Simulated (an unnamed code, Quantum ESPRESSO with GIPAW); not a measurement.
# Li2GeF6: NMR parameters from first principles

Wanted: NMR shieldings and quadrupolar couplings for each site of Li2GeF6.

Main program and level: Quantum ESPRESSO with GIPAW 8.0dev (patched build); DFT, PBEsol, plane-wave PAW (pslibrary 1.0.0 recipes), scalar-relativistic, GIPAW; a patched development version of the program.

### 1. Set-up

It takes space group P4_2/mnm (No. 136, tetragonal). The conventional cell has a = 4.538 Å, b = 4.538 Å, c = 8.723 Å, α = 90.00°, β = 90.00°, γ = 90.00°. Nearest to Ge lie 6 F at 1.81 to 1.82 Å. Nearest to F lie 1 Ge at 1.81 Å and 2 Li at 1.98 to 2.03 Å. Nearest to F lie 1 Ge at 1.82 Å and 2 Li at 1.98 Å. Nearest to Li lie 6 F at 1.98 to 2.03 Å. Farther neighbours and most contacts between anions are not listed.

The cell is a computed entry of the Materials Project; it need not be the form that is stable at ambient conditions.

This structure had its atoms relaxed beforehand (DFT, PBEsol, plane-wave PAW (pslibrary 1.0.0 recipes), Quantum ESPRESSO with GIPAW), starting from the database entry, since shieldings follow bond lengths closely.

### 2. Self-consistent run

The shielding is a linear response of the occupied states, which this run provides. It is converged far beyond what an energy needs, since the response uses the wavefunctions themselves. No empty states are asked for: the response is solved without them. The mesh has a spacing of 0.37 Å⁻¹ at most. The PAW files were made with ld1.x from the pslibrary 1.0.0 recipes, with GIPAW reconstruction switched on (the recipe of F slightly mended, as the packaged one fails to give a sound file).

Input file scf.in:

```
&control
  calculation = 'scf'
  prefix = 'x'
  outdir = './tmp/'
  pseudo_dir = './'
/
&system
  ibrav = 0
  nat = 18
  ntyp = 3
  ecutwfc = 55
  ecutrho = 330
  nbnd = 62
/
&electrons
  conv_thr = 1.0d-10
  mixing_beta = 0.7
  electron_maxstep = 100
/
ATOMIC_SPECIES
  Ge 72.630 Ge.pbesol-dn-kjpaw_psl.1.0.0-gipaw.UPF
  F 18.998 F.pbesol-n-kjpaw_psl.1.0.0-gipaw.UPF
  Li 6.940 Li.pbesol-sl-kjpaw_psl.1.0.0-gipaw.UPF
CELL_PARAMETERS angstrom
  4.53792375 0.00000000 0.00000000
  0.00000000 4.53792375 0.00000000
  0.00000000 0.00000000 8.72328853
ATOMIC_POSITIONS crystal
  Ge 0.50000000 0.50000000 0.50000000
  Ge 0.00000000 0.00000000 0.00000000
  F 0.30793532 0.30793532 0.65259736
  F 0.19206468 0.80793532 0.15259736
  F 0.80793532 0.19206468 0.15259736
  F 0.80793532 0.19206468 0.84740264
  F 0.69206468 0.69206468 0.34740264
  F 0.30793532 0.30793532 0.34740264
  F 0.19206468 0.80793532 0.84740264
  F 0.78333387 0.21666613 0.50000000
  F 0.71666613 0.71666613 -0.00000000
  F 0.28333387 0.28333387 -0.00000000
  F 0.69206468 0.69206468 0.65259736
  F 0.21666613 0.78333387 0.50000000
  Li 0.00000000 0.00000000 0.66206481
  Li 0.50000000 0.50000000 0.16206481
  Li 0.50000000 0.50000000 0.83793519
  Li 0.00000000 0.00000000 0.33793519
K_POINTS automatic
  4 4 2 1 1 1
```

Launch:

```
$ mpirun -np 4 pw.x -nk 4 -in scf.in > scf.out
```

Log:

```text
using ibrav=0 with symmetry is DISCOURAGED, use correct ibrav instead

     suboptimal parallelization: some nodes have no k-points

     bravais-lattice index     =            0
     lattice parameter (alat)  =       8.5754  a.u.
     unit-cell volume          =    1212.2473 (a.u.)^3
     number of atoms/cell      =           18
     number of atomic types    =            3
     number of electrons       =       124.00
     number of Kohn-Sham states=           62
     kinetic-energy cutoff     =      55.0000  Ry
     charge density cutoff     =     330.0000  Ry
     scf convergence threshold =      1.0E-10
     mixing beta               =       0.7000
     number of iterations used =            8  plain     mixing
     Exchange-correlation= SLA-PW-PSX-PSC
                           (   1   4  10   8   0   0   0)
[...]
Ge               14.00    72.63000     Ge( 1.00)
     F                 7.00    18.99800     F ( 1.00)
     Li                3.00     6.94000     Li( 1.00)

     16 Sym. Ops., with inversion, found ( 8 have fractional translation)
[...]
number of k points=     3
[...]
Dense  grid:   122755 G-vectors     FFT dimensions: (  50,  50,  96)

     Smooth grid:    66797 G-vectors     FFT dimensions: (  48,  48,  80)

     Check: negative core charge=   -0.000003

     Initial potential from superposition of free atoms

     starting charge     123.9794, renormalised to     124.0000
     Starting wfcs are   86 randomized atomic wfcs

     Self-consistent Calculation

     iteration #  1     ecut=    55.00 Ry     beta= 0.70
     Davidson diagonalization with overlap
     ethr =  1.00E-02,  avg # of iterations =  1.0

     total energy              =   -1390.75208487 Ry
     estimated scf accuracy    <       1.87780839 Ry

     iteration #  2     ecut=    55.00 Ry     beta= 0.70
     Davidson diagonalization with overlap
     ethr =  1.51E-03,  avg # of iterations =  3.3

     total energy              =   -1391.34364208 Ry
     estimated scf accuracy    <       1.50792578 Ry

     iteration #  3     ecut=    55.00 Ry     beta= 0.70
     Davidson diagonalization with overlap
     ethr =  1.22E-03,  avg # of iterations =  3.0

     total energy              =   -1391.63689034 Ry
     estimated scf accuracy    <       0.00777719 Ry

[...]
total energy              =   -1391.64365711 Ry
[...]
iteration # 11     ecut=    55.00 Ry     beta= 0.70
     Davidson diagonalization with overlap
     ethr =  6.85E-12,  avg # of iterations =  3.3

     total energy              =   -1391.64365711 Ry
     estimated scf accuracy    <          3.5E-10 Ry

     iteration # 12     ecut=    55.00 Ry     beta= 0.70
     Davidson diagonalization with overlap
     ethr =  2.79E-13,  avg # of iterations =  4.3

     End of self-consistent calculation
     [one-electron energies left out]

!    total energy              =   -1391.64365711 Ry
     total all-electron energy =    -10841.651504 Ry
     estimated scf accuracy    <          1.2E-11 Ry

     The total energy is the sum of the following terms:
     one-electron contribution =    -630.82654304 Ry
     hartree contribution      =     387.63632842 Ry
     xc contribution           =    -206.02217128 Ry
     ewald contribution        =    -586.11448908 Ry
     one-center paw contrib.   =    -356.31678213 Ry

     convergence has been achieved in  12 iterations
[...]
JOB DONE.
```

The job ended after 31 s (4 MPI ranks of Arm Neoverse V1, shared host; peak memory 0.96 GiB).

It converged in 12 cycles to an estimated accuracy of 1e-11 Ry, on 3 irreducible k-points.

### 3. GIPAW: job nmr

A uniform field breaks periodicity, so gipaw.x applies it as a wave of small q and takes the limit. It solves for the first-order states, builds the induced current and gets the field at each nucleus by Biot–Savart; the PAW spheres add what the smooth waves miss near the nuclei. pawproj makes the reconstruction use the PAW data sets' own projectors.

Input file nmr.in:

```
&inputgipaw
  job = 'nmr'
  prefix = 'x'
  tmp_dir = './tmp/'
  restart_mode = 'from_scratch'
  verbosity = 'low'
  q_gipaw = 0.01
  spline_ps = .true.
  conv_threshold = 1.0d-11
  use_nmr_macroscopic_shape = .false.
  pawproj(1) = .true.
  pawproj(2) = .true.
  pawproj(3) = .true.
/
```

Launch:

```
$ mpirun -np 4 gipaw.x -in nmr.in > nmr.out
```

Log:

```text
[banner, memory and clock lines left out]
[a note of our patched build left out]

     Parallelizing q-star over 1 images

     IMPORTANT: XC functional enforced from input :
     Exchange-correlation= PBESOL
                           (   1   4  10   8   0   0   0)
     Any further DFT definition will be discarded
     Please, verify this is what you really want

     Check: negative core charge=   -0.000003
[...]
alpha_pv=     80.3398 eV

     spline_ps is .false., expect some extrapolation errors

     q-space interpolation up to    66.00 Rydberg

     GIPAW job: nmr
     NMR macroscopic correction: no
[...]
Computing the magnetic susceptibility     isolve=0    ethr=  0.1000E-10
     Starting from scratch
     k-point #    1 of     3      pool #  1    cpu time:       1.4
[...]
End of magnetic susceptibility calculation

     f-sum rule (1st term):
           -87.8518          0.0000          0.0000
             0.0000        -87.8518          0.0000
             0.0000          0.0000        -87.9098

     f-sum rule (2nd term):
            -4.3617          0.0000          0.0000
             0.0000         -4.3617          0.0000
             0.0000          0.0000         -4.3021

     f-sum rule (should be   -92.1838):
           -92.2135          0.0000          0.0000
             0.0000        -92.2135          0.0000
             0.0000          0.0000        -92.2119

[... susceptibilities left out ...]
     Contributions to the NMR chemical shifts: -------------------------------

     Macroscopic shape contribution in ppm:                    0.00
             0.0000          0.0000          0.0000
             0.0000          0.0000          0.0000
             0.0000          0.0000          0.0000

     Core contribution in ppm:

     Atom  1  Ge  pos: (  0.500000  0.500000  0.961154)  core sigma:        2450.56
     Atom  2  Ge  pos: (  0.000000  0.000000  0.000000)  core sigma:        2450.56
     Atom  3  F   pos: (  0.307935  0.307935  1.254493)  core sigma:         305.83
     Atom  4  F   pos: (  0.192065  0.807935  0.293339)  core sigma:         305.83
     Atom  5  F   pos: (  0.807935  0.192065  0.293339)  core sigma:         305.83
     Atom  6  F   pos: (  0.807935  0.192065  1.628969)  core sigma:         305.83
     Atom  7  F   pos: (  0.692065  0.692065  0.667815)  core sigma:         305.83
     Atom  8  F   pos: (  0.307935  0.307935  0.667815)  core sigma:         305.83
     Atom  9  F   pos: (  0.192065  0.807935  1.628969)  core sigma:         305.83
     Atom 10  F   pos: (  0.783334  0.216666  0.961154)  core sigma:         305.83
     Atom 11  F   pos: (  0.716666  0.716666  0.000000)  core sigma:         305.83
     Atom 12  F   pos: (  0.283334  0.283334  0.000000)  core sigma:         305.83
     Atom 13  F   pos: (  0.692065  0.692065  1.254493)  core sigma:         305.83
     Atom 14  F   pos: (  0.216666  0.783334  0.961154)  core sigma:         305.83
     Atom 15  Li  pos: (  0.000000  0.000000  1.272693)  core sigma:           0.00
     Atom 16  Li  pos: (  0.500000  0.500000  0.311539)  core sigma:           0.00
     Atom 17  Li  pos: (  0.500000  0.500000  1.610770)  core sigma:           0.00
     Atom 18  Li  pos: (  0.000000  0.000000  0.649616)  core sigma:           0.00

     Bare contribution in ppm:

     Atom  1  Ge  pos: (  0.500000  0.500000  0.961154)  bare sigma:          26.19
[...]
Atom  2  Ge  pos: (  0.000000  0.000000  0.000000)  bare sigma:          26.19
[...]
Atom  3  F   pos: (  0.307935  0.307935  1.254493)  bare sigma:          82.16
[...]
Atom  4  F   pos: (  0.192065  0.807935  0.293339)  bare sigma:          82.16
[...]
Atom  5  F   pos: (  0.807935  0.192065  0.293339)  bare sigma:          82.16
[...]
Atom  6  F   pos: (  0.807935  0.192065  1.628969)  bare sigma:          82.16
[...]
Atom  7  F   pos: (  0.692065  0.692065  0.667815)  bare sigma:          82.16
[...]
Atom  8  F   pos: (  0.307935  0.307935  0.667815)  bare sigma:          82.16
[...]
Atom  9  F   pos: (  0.192065  0.807935  1.628969)  bare sigma:          82.16
[...]
Atom 10  F   pos: (  0.783334  0.216666  0.961154)  bare sigma:          82.76
[...]
Atom 11  F   pos: (  0.716666  0.716666  0.000000)  bare sigma:          82.76
[...]
Atom 12  F   pos: (  0.283334  0.283334  0.000000)  bare sigma:          82.76
[...]
Atom 13  F   pos: (  0.692065  0.692065  1.254493)  bare sigma:          82.16
[...]
Atom 14  F   pos: (  0.216666  0.783334  0.961154)  bare sigma:          82.76
[...]
Atom 15  Li  pos: (  0.000000  0.000000  1.272693)  bare sigma:          11.53
[...]
Atom 16  Li  pos: (  0.500000  0.500000  0.311539)  bare sigma:          11.53
[...]
Atom 17  Li  pos: (  0.500000  0.500000  1.610770)  bare sigma:          11.53
[...]
Atom 18  Li  pos: (  0.000000  0.000000  0.649616)  bare sigma:          11.53
[...]
Atom  7  F   pos: (  0.692065  0.692065  0.667815)  para_oo sigma:          -1.14
[...]
Atom  8  F   pos: (  0.307935  0.307935  0.667815)  para_oo sigma:          -1.14
[...]
Atom  9  F   pos: (  0.192065  0.807935  1.628969)  para_oo sigma:          -1.14
[...]
Atom 10  F   pos: (  0.783334  0.216666  0.961154)  para_oo sigma:          -1.09
[...]
Atom 11  F   pos: (  0.716666  0.716666  0.000000)  para_oo sigma:          -1.09
[...]
Atom 12  F   pos: (  0.283334  0.283334  0.000000)  para_oo sigma:          -1.09
[...]
Atom 13  F   pos: (  0.692065  0.692065  1.254493)  para_oo sigma:          -1.14
[...]
Atom 14  F   pos: (  0.216666  0.783334  0.961154)  para_oo sigma:          -1.09
[...]
Atom 15  Li  pos: (  0.000000  0.000000  1.272693)  para_oo sigma:          -0.01
[...]
Atom 16  Li  pos: (  0.500000  0.500000  0.311539)  para_oo sigma:          -0.01
[...]
Atom 17  Li  pos: (  0.500000  0.500000  1.610770)  para_oo sigma:          -0.01
[...]
Atom 18  Li  pos: (  0.000000  0.000000  0.649616)  para_oo sigma:          -0.01
[...]
Paramagnetic US L_R Q_R contribution in ppm:

     Atom  1  Ge  pos: (  0.500000  0.500000  0.961154)  para_lq sigma:       -1207.46
[...]
Atom  2  Ge  pos: (  0.000000  0.000000  0.000000)  para_lq sigma:       -1207.46
[...]
Atom  3  F   pos: (  0.307935  0.307935  1.254493)  para_lq sigma:        -321.40
[...]
Atom  4  F   pos: (  0.192065  0.807935  0.293339)  para_lq sigma:        -321.40
[...]
Atom  5  F   pos: (  0.807935  0.192065  0.293339)  para_lq sigma:        -321.40
[...]
Atom  6  F   pos: (  0.807935  0.192065  1.628969)  para_lq sigma:        -321.40
[...]
Atom  7  F   pos: (  0.692065  0.692065  0.667815)  para_lq sigma:        -321.40
[...]
Atom  8  F   pos: (  0.307935  0.307935  0.667815)  para_lq sigma:        -321.40
[...]
Atom  9  F   pos: (  0.192065  0.807935  1.628969)  para_lq sigma:        -321.40
[...]
Atom 10  F   pos: (  0.783334  0.216666  0.961154)  para_lq sigma:        -320.25
[...]
Atom 11  F   pos: (  0.716666  0.716666  0.000000)  para_lq sigma:        -320.25
[...]
Atom 12  F   pos: (  0.283334  0.283334  0.000000)  para_lq sigma:        -320.25
[...]
Atom 13  F   pos: (  0.692065  0.692065  1.254493)  para_lq sigma:        -321.40
[...]
Atom 14  F   pos: (  0.216666  0.783334  0.961154)  para_lq sigma:        -320.25
[...]
Atom 15  Li  pos: (  0.000000  0.000000  1.272693)  para_lq sigma:          -0.18
[...]
Atom 16  Li  pos: (  0.500000  0.500000  0.311539)  para_lq sigma:          -0.18
[...]
Atom 17  Li  pos: (  0.500000  0.500000  1.610770)  para_lq sigma:          -0.18
[...]
Atom 18  Li  pos: (  0.000000  0.000000  0.649616)  para_lq sigma:          -0.18
[...]
Total NMR chemical shifts in ppm: ---------------------------------------
     (adopting the Simpson convention for anisotropy and asymmetry)-----------

     Atom  1  Ge  pos: (  0.500000  0.500000  0.961154)  Total sigma:        1550.43
          1543.6520         -3.7246         -0.0000
            -3.7246       1543.6520          0.0000
            -0.0000          0.0000       1563.9942

     Ge      1    anisotropy:     20.34    eta:    0.5493
[...]
Atom  2  Ge  pos: (  0.000000  0.000000  0.000000)  Total sigma:        1550.43
[... its tensor is left out ...]
     Atom  3  F   pos: (  0.307935  0.307935  1.254493)  Total sigma:         251.48
           235.6359         39.0501        -54.7171
            39.0501        235.6359        -54.7171
           -56.4754        -56.4754        283.1656

     F       3    anisotropy:    159.28    eta:    0.0339
[...]
Atom  4  F   pos: (  0.192065  0.807935  0.293339)  Total sigma:         251.48
[... its tensor is left out ...]
     Atom  5  F   pos: (  0.807935  0.192065  0.293339)  Total sigma:         251.48
[... its tensor is left out ...]
     Atom  6  F   pos: (  0.807935  0.192065  1.628969)  Total sigma:         251.48
[... its tensor is left out ...]
     Atom  7  F   pos: (  0.692065  0.692065  0.667815)  Total sigma:         251.48
[... its tensor is left out ...]
     Atom  8  F   pos: (  0.307935  0.307935  0.667815)  Total sigma:         251.48
[... its tensor is left out ...]
     Atom  9  F   pos: (  0.192065  0.807935  1.628969)  Total sigma:         251.48
[... its tensor is left out ...]
     Atom 10  F   pos: (  0.783334  0.216666  0.961154)  Total sigma:         254.54
           279.8331        -80.5128         -0.0000
           -80.5128        279.8331          0.0000
             0.0000         -0.0000        203.9535

     F      10    anisotropy:    158.71    eta:    0.0438
[...]
Atom 11  F   pos: (  0.716666  0.716666  0.000000)  Total sigma:         254.54
[... its tensor is left out ...]
     Atom 12  F   pos: (  0.283334  0.283334  0.000000)  Total sigma:         254.54
[... its tensor is left out ...]
     Atom 13  F   pos: (  0.692065  0.692065  1.254493)  Total sigma:         251.48
[... its tensor is left out ...]
     Atom 14  F   pos: (  0.216666  0.783334  0.961154)  Total sigma:         254.54
[... its tensor is left out ...]
     Atom 15  Li  pos: (  0.000000  0.000000  1.272693)  Total sigma:          80.29
            79.5145          0.9329          0.0000
             0.9329         79.5145          0.0000
            -0.0000         -0.0000         81.8555

     Li     15    anisotropy:     -2.57    eta:    0.8219
[...]
Atom 16  Li  pos: (  0.500000  0.500000  0.311539)  Total sigma:          80.29
[... its tensor is left out ...]
     Atom 17  Li  pos: (  0.500000  0.500000  1.610770)  Total sigma:          80.29
[... its tensor is left out ...]
     Atom 18  Li  pos: (  0.000000  0.000000  0.649616)  Total sigma:          80.29
[... its tensor is left out ...]
```

It took 6.4 min on 4 MPI ranks; peak memory 0.64 GiB.

The f-sum rule is met to 0.030 of 92.2 (0.03 %). Converged shieldings require that this miss be small, but a small miss does not prove them.

From the symmetric part of each tensor, with principal values σ11 ≤ σ22 ≤ σ33: σ_iso is their mean, the span is σ33 − σ11 and the skew 3(σ_iso − σ22)/span. (gipaw.x prints an anisotropy in another convention.)

| site | atom no. | atoms in cell | σ_iso (ppm) | span (ppm) | skew |
| --- | --- | --- | --- | --- | --- |
| Ge | 1 | 2 | 1550 | 24 | 0.38 |
| F(1) | 3 | 8 | 251.5 | 161.1 | 0.96 |
| F(2) | 10 | 4 | 254.5 | 161.0 | 0.94 |
| Li | 15 | 4 | 80.29 | 3.27 | -0.14 |

The macroscopic shape term is switched off. For a spherical sample the valence susceptibility of this run would add about 8 ppm to every site, a rough estimate, since the susceptibility converges slowly and lacks part of the PAW terms. Differences within the crystal don't depend on it, but shieldings of different compounds can't be compared to better than a few ppm without it.

In this run the largest span is that of F(1) (site symmetry m), with principal values 196.6, 200.2 and 357.7 ppm.

How the isotropic values are made up (ppm). The core part is that of the free atom's core; bare is the current of the smooth valence states; the last two are what the PAW spheres add to the diamagnetic and the paramagnetic current:

| site | core | bare | reconstruction, dia | reconstruction, para |
| --- | --- | --- | --- | --- |
| Ge | 2450.6 | 26.2 | 284.1 | -1210.4 |
| F(1) | 305.8 | 82.2 | 43.1 | -179.6 |
| F(2) | 305.8 | 82.8 | 43.2 | -177.3 |
| Li | 0.0 | 11.5 | 70.3 | -1.6 |

(Continued in part 2 of 2.)

[Banner, clock, file and message-heading lines were taken out of the pw.x and gipaw.x logs.]

[Logs are printed without paths, hosts, clocks, repeated set-up lines and the standing remarks that a program may print on its own settings, such as how far it seeks lower states.]

[Hosts, paths, dates, database ids (printed as entryN), source tags and the programs' standing remarks are cut or masked in the printed files.]

[Where no reference line passes its bar on scatter, no shift is given, so a measured shift of this compound may stand uncompared.]
